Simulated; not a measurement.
# MnO (Manganosite): parallel and opposed starts, part 2 of 2

Does MnO (Manganosite) prefer parallel or opposed moments?

Plane-wave spin-polarised DFT; first run at PBEsol with U = 4 eV on Mn d; each input names its own settings.

So far, largest site moment (μB): step 2 (order 1, typed as ferro +) 4.27; step 3 (order 2, typed as antiferro q=(0,1/2,1/2) +−) 4.26; step 4 (run 3 (antiferro q=(0,0,1/2) +−)) 4.23.

## 5. Run 4 (antiferro q=(0,1/2,1/2) +−)

Level of this step: PBEsol with U = 4 eV on Mn d; plane-wave spin-polarised DFT, collinear, default PAW files, self-consistent single point.

The density is converged from the given moments; the state reached depends on that start.

An open shell under U can end in several orbital states, so this order is run again from the occupation matrices of the lowest run so far.

input.yaml

```yaml
crystal:
  lattice:
    - [0.0, 2.223, 2.223]
    - [4.446, 0.0, 4.446]
    - [4.446, 2.223, 2.223]
  atoms:
    - { symbol: Mn, position: [0.0, 0.0, 0.0], spin: 4.5 }
    - { symbol: Mn, position: [0.0, 0.5, 0.0], spin: -4.5 }
    - { symbol: O, position: [0.5, 0.0, 0.5] }
    - { symbol: O, position: [0.5, 0.5, 0.5] }
magnetization:
  spin_polarized: true
kpoints:
  mp_grid: { grid: [10, 5, 10] }
hamiltonian:
  xc: pbesol
  hubbard:
    occupation_matrices:
      a0_more:
        matrix:
          - [0.9938, 0.0001, 0.0001, 0.0, -0.0003]
          - [0.0001, 0.9963, -0.0001, 0.0003, -0.0001]
          - [0.0001, -0.0001, 0.9963, -0.0003, -0.0001]
          - [0.0, 0.0003, -0.0003, 0.9938, 0.0]
          - [-0.0003, -0.0001, -0.0001, 0.0, 0.9963]
      a0_less:
        matrix:
          - [0.1068, -0.0009, -0.0009, 0.0, 0.0018]
          - [-0.0009, 0.0348, -0.0003, -0.0016, -0.0003]
          - [-0.0009, -0.0003, 0.0348, 0.0016, -0.0003]
          - [0.0, -0.0016, 0.0016, 0.1068, 0.0]
          - [0.0018, -0.0003, -0.0003, 0.0, 0.0348]
    sites:
      - { site: 0, l: d, u_eff: 4.0, starting_ns: [{ spin: up, occupation_matrix: a0_more }, { spin: down, occupation_matrix: a0_less }] }
      - { site: 1, l: d, u_eff: 4.0, starting_ns: [{ spin: up, occupation_matrix: a0_less }, { spin: down, occupation_matrix: a0_more }] }
    projectors: ortho-atomic
scf:
  occupations: { method: fermi_dirac, width: 0.05 }
  lower_state_search: "off"
checkpoint:
  write: ground.run
  compress: false
  write_wavefunctions: false
  write_every: 100000
```

On the command line:

```console
dft run input.yaml --threads 4 --pin off --max-ram 8192MiB --backend cpu --events-out ev --progress --plain --runs-dir out
```

Numbers of over 12 decimals in the logs are rounded to 6 here.

Output:

```text
[...]
Crystal: 4 atoms, lattice volume = 43.942 Å³
Basis set: ecut = 420 eV, 855 PW (Γ), FFT grids on a1, a2−a3, −a1+a3
Bands: 31, of which v1, the nominal top of the filled ones, is band 21 counted from 1 (20 counted from 0)
Symmetry: 2 space group operations
k-points: 252 of 500
[...]
Starting moments: Σ|m| = 9 μB on 2 of 4 sites
[...]
Free energy (F): -8857.294084 eV
[...]
Internal energy: -8857.294049 eV  (E = F + TS)
E sigma→0 (E₀):  -8857.294067 eV
Entropy (-TS):   -0.000035 eV (-0.009 meV/atom)
Fermi energy:    13.054179 eV
[...]
--- Specified on-site occupations, and those of the state reported ---
  electrons in the specified blocks: 10.5890 specified, 10.5501 found
[...]
Occupation matrices written to <dir>
[key lines of the parts left out:]
SCF converged after 11 iterations
Magnetization: 0.0000 μB (21.0000 up, 21.0000 down)
```

Wall time 5.7 s (4 threads of Arm Neoverse V1, shared host); peak memory 0.74 GiB; 22 s of CPU time.

The run ends antiferromagnetic, with moments up to 4.26 μB, 24.6 meV an atom below the first run in free energy.

It lies 0.0575 meV an atom below the earlier run of this order.

## 6. Order 5, typed as ferro +

An open shell under U can end in several orbital states, so this order is run again from the occupation matrices of the lowest run so far.

input.yaml, as its differences from that of step 5:

```diff
@@ -3,8 +3,6 @@
     - [0.0, 2.223, 2.223]
-    - [4.446, 0.0, 4.446]
-    - [4.446, 2.223, 2.223]
+    - [2.223, 0.0, 2.223]
+    - [2.223, 2.223, 0.0]
   atoms:
     - { symbol: Mn, position: [0.0, 0.0, 0.0], spin: 4.5 }
-    - { symbol: Mn, position: [0.0, 0.5, 0.0], spin: -4.5 }
-    - { symbol: O, position: [0.5, 0.0, 0.5] }
     - { symbol: O, position: [0.5, 0.5, 0.5] }
@@ -13,3 +11,3 @@
 kpoints:
-  mp_grid: { grid: [10, 5, 10] }
+  mp_grid: { grid: [10, 10, 10] }
 hamiltonian:
@@ -34,3 +32,2 @@
       - { site: 0, l: d, u_eff: 4.0, starting_ns: [{ spin: up, occupation_matrix: a0_more }, { spin: down, occupation_matrix: a0_less }] }
-      - { site: 1, l: d, u_eff: 4.0, starting_ns: [{ spin: up, occupation_matrix: a0_less }, { spin: down, occupation_matrix: a0_more }] }
     projectors: ortho-atomic
```

Output:

```text
[...]
Crystal: 2 atoms, lattice volume = 21.971 Å³
Basis set: ecut = 420 eV, 411 PW (Γ)
Bands: 17, of which v1, the nominal top of the filled ones, is band 11 counted from 1 (10 counted from 0)
Symmetry: 4 space group operations
k-points: 282 of 1000
[...]
Starting moments: Σ|m| = 4.5 μB on 1 of 2 sites
[...]
Free energy (F): -4428.597819 eV
[...]
Internal energy: -4428.597569 eV  (E = F + TS)
E sigma→0 (E₀):  -4428.597694 eV
Entropy (-TS):   -0.000250 eV (-0.125 meV/atom)
Fermi energy:    12.854362 eV
[...]
--- Specified on-site occupations, and those of the state reported ---
  electrons in the specified blocks: 5.2945 specified, 5.2764 found
[...]
Occupation matrices written to <dir>
[key lines of the parts left out:]
SCF converged after 11 iterations
Magnetization: 5.0000 μB (13.0000 up, 8.0000 down)
```

The job ended after 3.9 s (4 threads; peak memory 0.45 GiB).

The run ends ferromagnetic, with moments up to 4.27 μB.

It ends on the same state as the earlier run of this order.

## 7. Energies of the orders

Lowest of the starts tried; no proof of the ground state. Ranking, by row:

```tsv
typed order	final state	order kept	energy over the lowest (meV an atom)	energy (meV a magnetic atom)	largest moment (μB)	net moment (μB a cell)	atoms
antiferro q=(0,0,1/2) +-	antiferromagnetic	yes	0	0	4.226	0	4
antiferro q=(0,1/2,1/2) +-	antiferromagnetic	yes	10.53	21.06	4.257	0	4
ferro +	ferromagnetic	yes	35.08	70.17	4.269	5	2
```

## 8. Against a Heisenberg model

Couplings from a run on the lowest state (constrained moments), the nearest shells, then any above a tenth of the largest J:

```tsv
pair	distance (Å)	mean J (meV)	range within the shell (meV)
Mn–Mn	3.14	-3.21	0.34
Mn–Mn	4.45	-2.25	0
Mn–Mn	5.45	-0.00745	0.013
Mn–Mn	6.29	-0.0783	0.0083
Mn–Mn	7.03	-0.0429	0.0065
Mn–Mn	7.70	-0.00719	0
Mn–Mn	8.32	-0.00106	0
Mn–Mn	8.89	0.00531	0
```

With E = −Σ J e·e over ordered pairs, summed pair by pair out to 9.43 Å, the orders cost (meV a magnetic atom):

```tsv
typed order	self-consistent	from the couplings
antiferro q=(0,0,1/2) +-	0.0	0.0
antiferro q=(0,1/2,1/2) +-	21.1	16.1
ferro +	70.2	69.3
```

## 9. Results

* lowest state found: antiferromagnetic (typed antiferro q=(0,0,1/2) +−)
* largest site moment in that state: 4.23 μB
* net moment a cell in that state: 0 μB
* next state: antiferromagnetic, 21.1 meV a magnetic atom higher

**Reading.** Of the runs that finished, the antiferromagnetic state from the start «antiferro q=(0,0,1/2) +−» lies lowest, with moments up to 4.23 μB, 21 meV a magnetic atom below the next, another antiferromagnetic state. The moments on Mn change by no more than 1 % between the orders, so they keep their size. The couplings rank the orders as the self-consistent runs do; the largest miss is 4.95 meV, on an order at 21.1 meV.

Caveats: Only 3 distinct collinear end states were compared; further patterns, canted and longer-period orders are not in the ranking. The cell is a database entry; whether it is the phase that this substance takes at low temperature was not checked, so the results belong to this structure alone. The program's own search for lower states was off in the run that this rests on.

[Logs and program files are shortened in this print: banners, set-up blocks, solver, clock and traceback lines can be left out without a mark of their own.]

[Logs are printed without paths, hosts, clocks, repeated set-up lines and the standing remarks that a program may print on its own settings, such as how far it seeks lower states.]

[Hosts, paths, dates, database ids (printed as entryN), source tags and the programs' standing remarks are cut or masked in the printed files.]

[Where a cell is said to come from a database of computed structures, the database is the Materials Project.]
